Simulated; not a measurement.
# Charge state +1 of K_Mg in MgF2 (P4_2/mnm), part 2 of 2

Aim: the structure, spin and electronic states of K_Mg in MgF2 (P4_2/mnm) with charge +1. The model is a cell of 72 host atoms with 1 Mg taken out and 1 K put in.

Plane-wave PAW DFT, PBEsol; relaxation and single points of a defect supercell at fixed charge in a uniform background.

So far: Starting point; Relaxing the atoms, PBEsol.

### 3. Single point on the relaxed structure

Level of this step: plane-wave PAW DFT, PBEsol; single point of a charged defect supercell on the structure relaxed with PBEsol; PAW set soft_1.

The relaxed structure is kept and the sampling changed to a 2×2×2 shifted mesh. This run also reports how far each state near the gap is spread, and the spin density at the nuclei.

The sampling is now a 2×2×2 shifted mesh.

File qp1_M2.point/input.yaml:

```yaml
crystal:
  checkpoint: "../qp1_M2.relax_smeared.run"
  host: checkpoint
total_charge: 1
basis:
  ecutwfc: 420
  xc_grid: 2
hamiltonian:
  xc: pbesol
  pseudopotentials: { kind: paw, paw: { folder: soft_1 }, xc_functional: pbe }
kpoints:
  mp_grid: { grid: [2, 2, 2], shift: [0.5, 0.5, 0.5] }
magnetization:
  spin_polarized: true
  initial_magnetization: 2
  spin_locking: { lock_magnetization: hard }
scf:
  occupations: { method: fermi_dirac, width: 0.01 }
  max_iter: 80
output:
  forces: true
  eigenvalues: true
  charged_corrections:
    epsilon: [2.03, 2.03, 2.06]
    static_epsilon: [5.73, 5.73, 4.84]
    defect_position: [0.5, 0.5, 0.666667]
  eigenstates: { localisation: true }
  populations: true
  efg: {}
checkpoint:
  read: "../qp1_M2.relax_smeared.run"
  write: "../qp1_M2.point.run"
  compress: false
  write_wavefunctions: false
  write_every: 100000
```

The run is started by

```sh
> dft run input.yaml --threads 4 --pin off --max-ram 15073MiB --backend cpu --events-out ev --progress --plain --runs-dir out
```

Numbers of over 12 decimals in the logs are rounded to 6 here.

Output:

```text
[...]
crystal.checkpoint: the structure is that of <dir>, a `relax` run, at its step 17: its result, under pbesol at a charge of 1 e; 72 atoms read, 0 with a starting moment; crystal.structure_sha256 for this input is
[...]
Crystal: 72 atoms, lattice volume = 791.292 Å³
Basis set: ecut = 420 eV, 15483 PW (Γ), exchange–correlation on 128×128×128 points (8 copies of the dense FFT grid, shifted against one another)
Bands: 360, of which v1, the nominal top of the filled ones, is band 287 counted from 1 (286 counted from 0)
Symmetry: 1 space group operations
[...]
k-points: 4 of 8 (time reversal used)
[...]
Stability of the state it starts from, as read at its close in the collinear treatment: not read negative (Ritz values of 1 − χ₀K, real part plus size of imaginary part, from 0.96 to 1.5, by its mixing steps under no symmetry); [...]
Starting moments: Σ|m| = 2 μB on 72 of 72 sites; this step starts from the density that it was given
[...]
SCF iter   1: F=—  HF=-84029.601507 eV  |F-HF|=—  |Δ(HF+E_count)|=         —  Δρ=2.50e-3 (↑1.09e-5 ↓2.50e-3)  dr2=4.67e-2  dr2_m=1.13e-2  M=2.000 μB ∫|m|=2.128 μB  β_m=0.30  ethr=8.50e-6  ⟨swp⟩=6.1  Hψ=17041  notcnv=0
[...]
spin=Collinear: Kerker preconditioning applied to the charge; magnetization (m = ρ↑ − ρ↓) channel mixes plain (no charge-response kernel on spin).
SCF iter   2: F=—  HF=-84029.605297 eV  |F-HF|=—  |Δ(HF+E_count)|=   3.79e-3  Δρ=4.87e-3 (↑2.99e-4 ↓4.87e-3)  dr2=2.06e-1  dr2_m=4.01e-2  M=2.000 μB ∫|m|=2.131 μB  β_m=0.15  ethr=8.13e-6  ⟨swp⟩=2.2  Hψ=3485  notcnv=0  recentre
[...]
SCF iter  26: F=-84029.601640 eV  HF=-84029.601640 eV  |F-HF|=3.70e-9  |Δ(HF+E_count)|=   1.37e-9  Δρ=6.22e-7 (↑2.58e-7 ↓6.22e-7)  dr2=5.98e-9  dr2_m=6.87e-10  M=2.000 μB ∫|m|=2.127 μB  ethr=5.66e-12  ⟨swp⟩=2.0  Hψ=5048  notcnv=0
SCF 1 converged in 26 iterations: F = -84029.601640 eV  dr2 = 5.98e-9
[...]
SCF converged after 26 iterations
[...]
Magnetization: 2.0000 μB (288.0000 up, 286.0000 down)
Absolute magnetization: 2.1274 μB (∫|ρ↑−ρ↓|, with the PAW one-centre terms)
[...]
Per-site moments (μB) at R_I (Å): [(-0.000269101, 0.819769), (-0.000127994, 0.813253), (0.035609, 0.823049), [... 69 left out ...]
Free energy (F): -84029.601640 eV
[...]
Internal energy: -84029.588916 eV  (E = F + TS)
E sigma→0 (E₀):  -84029.595278 eV
Entropy (-TS):   -0.012724 eV (-0.177 meV/atom)
Fermi energy:    2.095848 (↑ 5.969006, ↓ 2.095848) eV
[...]
--- Forces (eV/Å), atoms counted from 1 ---
  atom   1  Mg    -0.00028008     0.00485123     0.00140977
  atom   2  Mg     0.00815388    -0.00392450     0.01892504
  [... 12 atoms left out ...]
  atom  15  F     -0.01892292    -0.01373587     0.00477880
  [... 12 atoms left out ...]
  atom  28  F      0.01255531     0.00620526     0.02043541
  [... 5 atoms left out ...]
  atom  34  F     -0.00291068    -0.01276593    -0.02231097
  atom  35  F      0.00092894     0.00820429    -0.00166761
  [... 12 atoms left out ...]
  atom  48  F      0.01932681     0.00796242     0.00946252
  [... 5 atoms left out ...]
  atom  54  F     -0.00710215    -0.01934177    -0.00922209
  [... 1 atom left out ...]
  atom  56  Mg    -0.00417935     0.00485272    -0.01259834
  [... 5 atoms left out ...]
  atom  62  Mg    -0.00474286     0.00261790     0.01337945
  [... 5 atoms left out ...]
  atom  68  K     -0.01321936     0.01633626     0.00086461
  [... 2 atoms left out ...]
  atom  71  F      0.01135315     0.02076107    -0.00454047
  [... 1 atom left out ...]
  max |Σ_I F_I| component: 1.03e-5 eV/Å
--- PAW observables at the nuclei: V_zz in 10²¹ V/m², potentials from the cell's mean, atoms counted from 1 ---
  [... 28 lines on atoms farther from the defect left out ...]
  atom  15  F  V_zz =    -3.678402   η = 0.4452   by run symmetry: allowed
            electrostatic potential = -735.789896 V   contact ρ = 3116.004329 e/Å³   contact ρ_s (e/Å³): all electrons +0.031810, valence +0.249784
  [... 24 lines on atoms farther from the defect left out ...]
  atom  28  F  V_zz =    -3.545850   η = 0.4180   by run symmetry: allowed
[...]
atom  34  F  V_zz =    -3.544665   η = 0.4178   by run symmetry: allowed
[...]
atom  35  F  V_zz =    -3.862579   η = 0.3203   by run symmetry: allowed
[...]
atom  48  F  V_zz =    -2.804953   η = 0.6438   by run symmetry: allowed
[...]
atom  54  F  V_zz =    -2.798627   η = 0.6505   by run symmetry: allowed
[...]
atom  56  Mg V_zz =    -0.745839   η = 0.8492   by run symmetry: allowed
[...]
atom  62  Mg V_zz =    -0.745795   η = 0.8519   by run symmetry: allowed
[...]
atom  68  K  V_zz =    -1.294821   η = 0.0670   by run symmetry: allowed
[...]
atom  71  F  V_zz =    -3.692162   η = 0.4535   by run symmetry: allowed
[...]
F Makov-Payne    = n/a  (the rows are of the electrons' constant alone; dft place-levels tells what screens the charge)
[...]
--- Band table (eV; the first three rows and the last of 8) ---
[...]
[... further k-points left out ...]
--- Löwdin populations: 72 sites ---
  site symbol       q [e]    m [muB]
     0     Mg      8.3414    -0.0007
     1     Mg      8.3411    -0.0005
  [... 12 atoms left out ...]
    14      F      7.6848     0.1272
  [... 12 atoms left out ...]
    27      F      7.6654     0.1565
  [... 5 atoms left out ...]
    33      F      7.6652     0.1566
    34      F      7.7617     0.0118
  [... 12 atoms left out ...]
    47      F      7.6824     0.1321
  [... 5 atoms left out ...]
    53      F      7.6825     0.1320
  [... 1 atom left out ...]
    55     Mg      8.3350    -0.0016
  [... 5 atoms left out ...]
    61     Mg      8.3350    -0.0016
  [... 5 atoms left out ...]
    67      K      8.1627     0.0209
  [... 2 atoms left out ...]
    70      F      7.6845     0.1275
  [... 1 atom left out ...]
  spilling = 0.004086 (of n_electrons = 574.000000)
```

Run time: 6 min. Hardware: 4 threads of AMD EPYC 7R13 (Zen 3), shared host; peak memory 5.4 GiB.

In the SCF lines HF is the Harris–Foulkes energy and dr2 the Hartree energy of the density residual, in eV; the loop may stop once dr2 is under the threshold and the program's other checks hold. Hψ counts applications of the Hamiltonian.

Under PBEsol at a 2×2×2 shifted mesh the largest force component on this structure is 0.03 eV/Å.

From eigenstates.tsv, first k-point; energies on the run's zero. The participation number counts the atoms that a state is spread over, of 72; bands count from 0.

| spin | band | energy (eV) | occupation | participation | largest share on | share |
| --- | --- | --- | --- | --- | --- | --- |
| down | 281 | 1.981 | 1.00 | 20.0 | F15 | 0.13 |
| down | 282 | 2.004 | 1.00 | 14.5 | F54 | 0.14 |
| down | 283 | 2.037 | 1.00 | 20.9 | F54 | 0.10 |
| down | 284 | 2.066 | 0.95 | 17.1 | F48 | 0.14 |
| down | 285 | 2.079 | 0.85 | 11.9 | F71 | 0.18 |
| down | 286 | 2.090 | 0.65 | 9.9 | F34 | 0.20 |
| down | 287 | 2.198 | 0.00 | 34.4 | F48 | 0.06 |
| down | 288 | 9.895 | 0.00 | 69.5 | F33 | 0.02 |
| down | 289 | 11.056 | 0.00 | 53.6 | F33 | 0.04 |
| down | 290 | 11.127 | 0.00 | 53.6 | F65 | 0.04 |
| down | 291 | 11.257 | 0.00 | 55.2 | F11 | 0.04 |
| up | 282 | 1.840 | 1.00 | 19.7 | F48 | 0.12 |
| up | 283 | 1.850 | 1.00 | 27.8 | F28 | 0.08 |
| up | 284 | 1.861 | 1.00 | 21.6 | F54 | 0.08 |
| up | 285 | 1.878 | 1.00 | 25.1 | F71 | 0.09 |
| up | 286 | 1.888 | 1.00 | 30.7 | F54 | 0.05 |
| up | 287 | 2.059 | 1.00 | 45.3 | F24 | 0.03 |
| up | 288 | 9.882 | 0.00 | 69.6 | F33 | 0.02 |
| up | 289 | 11.040 | 0.00 | 53.7 | F33 | 0.04 |
| up | 290 | 11.111 | 0.00 | 53.5 | F65 | 0.04 |
| up | 291 | 11.240 | 0.00 | 55.5 | F11 | 0.04 |
| up | 292 | 12.068 | 0.00 | 57.4 | F42 | 0.03 |

Löwdin populations of the atoms near the centre, and their excess over far atoms of the same element, which can also hold differences between inequivalent host sites (the log counts sites from 0):

| atom | distance from the centre (Å) | electrons | excess |
| --- | --- | --- | --- |
| K68 | 0.30 | 8.163 | - |
| F15 | 2.25 | 7.685 | -0.068 |
| F54 | 2.25 | 7.682 | -0.070 |
| F48 | 2.25 | 7.682 | -0.070 |
| F71 | 2.25 | 7.685 | -0.068 |
| F34 | 2.51 | 7.665 | -0.087 |
| F28 | 2.51 | 7.665 | -0.087 |
| Mg56 | 3.13 | 8.335 | -0.006 |

The largest moments in the atoms' spheres: F34 0.14, F28 0.14, F48 0.12, F54 0.12, F71 0.12, F15 0.12 μB.

Contact couplings A = (2/3) μ0 ge μB gN μN ρs / (2S h), for each element's most abundant magnetic isotope:

| atom | isotope | distance from the centre (Å) | contact spin density (e/Å³) | A (MHz) |
| --- | --- | --- | --- | --- |
| F34 | 19F | 2.51 | 0.0361 | 11.3 |
| F28 | 19F | 2.51 | 0.0360 | 11.2 |
| F15 | 19F | 2.25 | 0.0318 | 9.9 |
| F71 | 19F | 2.25 | 0.0318 | 9.9 |
| F48 | 19F | 2.25 | 0.0244 | 7.6 |
| F54 | 19F | 2.25 | 0.0243 | 7.6 |
| F21 | 19F | 4.78 | 0.0138 | 4.3 |
| F29 | 19F | 4.78 | 0.0138 | 4.3 |
| F24 | 19F | 7.00 | 0.0103 | 3.2 |
| F17 | 19F | 4.64 | 0.0101 | 3.1 |

From the caveats of place-levels on the PBEsol run of this state at a 2×2×2 shifted mesh, each cut to its opening words:

- charge +1 (2 μB): it parts from the run at its places by a charge that spreads by about 4.2 Å along one vector (1.6 Å or more is wide), by its potential at epsilon [2.03, 2.03, [...]
- charge +1 (2 μB): its displacements don't fall off away from the defect: farther atoms stand 0.023 Å off the host's places

### 4. Summary of results

```
charge                                                                 : +1
total moment                                                           : 2.00 μB, locked in the input
energy gained in the first finished relaxation of this state as set up : 3.53 eV, from the randomly displaced start
largest displacement from the ideal sites                              : 0.51 Å
neighbours of K68                                                      : F 2.29, F 2.29, F 2.34, F 2.34, F 2.44, F 2.45 Å
move of K68 off its site                                               : 0.29 Å
states at the filling edge                                             : filled in part
largest moment in an atom's sphere                                     : 0.14 μB on F34; 1 other comes within a tenth of that
```

What this shows: At charge +1 the cell relaxes by 3.53 eV from its start (a figure that depends in part on that start) in its first finished relaxation; after the last one (PBEsol) atoms stand up to 0.51 Å from the ideal sites. place-levels (PBEsol) holds charge +1 at 0 μB (lowest) and 2 μB (0.00 eV over the lowest), and puts (+1/0) at 0.00 eV (with band filling) above the valence top, with a gap of 6.89 eV. The energy fell by 3.527 eV from the randomly displaced start; against the sites as typed, F34 ends farthest off, by 0.51 Å, once the mean shift is taken out. Under PBEsol at a 2×2×2 shifted mesh, some levels at the filling edge are filled in part, under a smearing of 0.01 eV. Under PBEsol the spin or a carrier reads as spread out; as far as it is, those hyperfine couplings shrink as the cell grows and aren't those of a centre alone. Fixed occupations did not converge here, and a width of 0.01 eV did. What this leaves open: PBEsol makes the gap too small and tends to spread out bound carriers.

[Logs are printed without paths, hosts, clocks, repeated set-up lines and the standing remarks that a program may print on its own settings, such as how far it seeks lower states.]

[Hosts, paths, dates, database ids (printed as entryN), source tags and the programs' standing remarks are cut or masked in the printed files.]

[A defect's name tells the site on which it was built; relaxed atoms can leave that site.]

[For some hosts the program warned that the k-mesh of the response run may be too coarse for force constants and the static dielectric constant; such warnings are not shown here.]
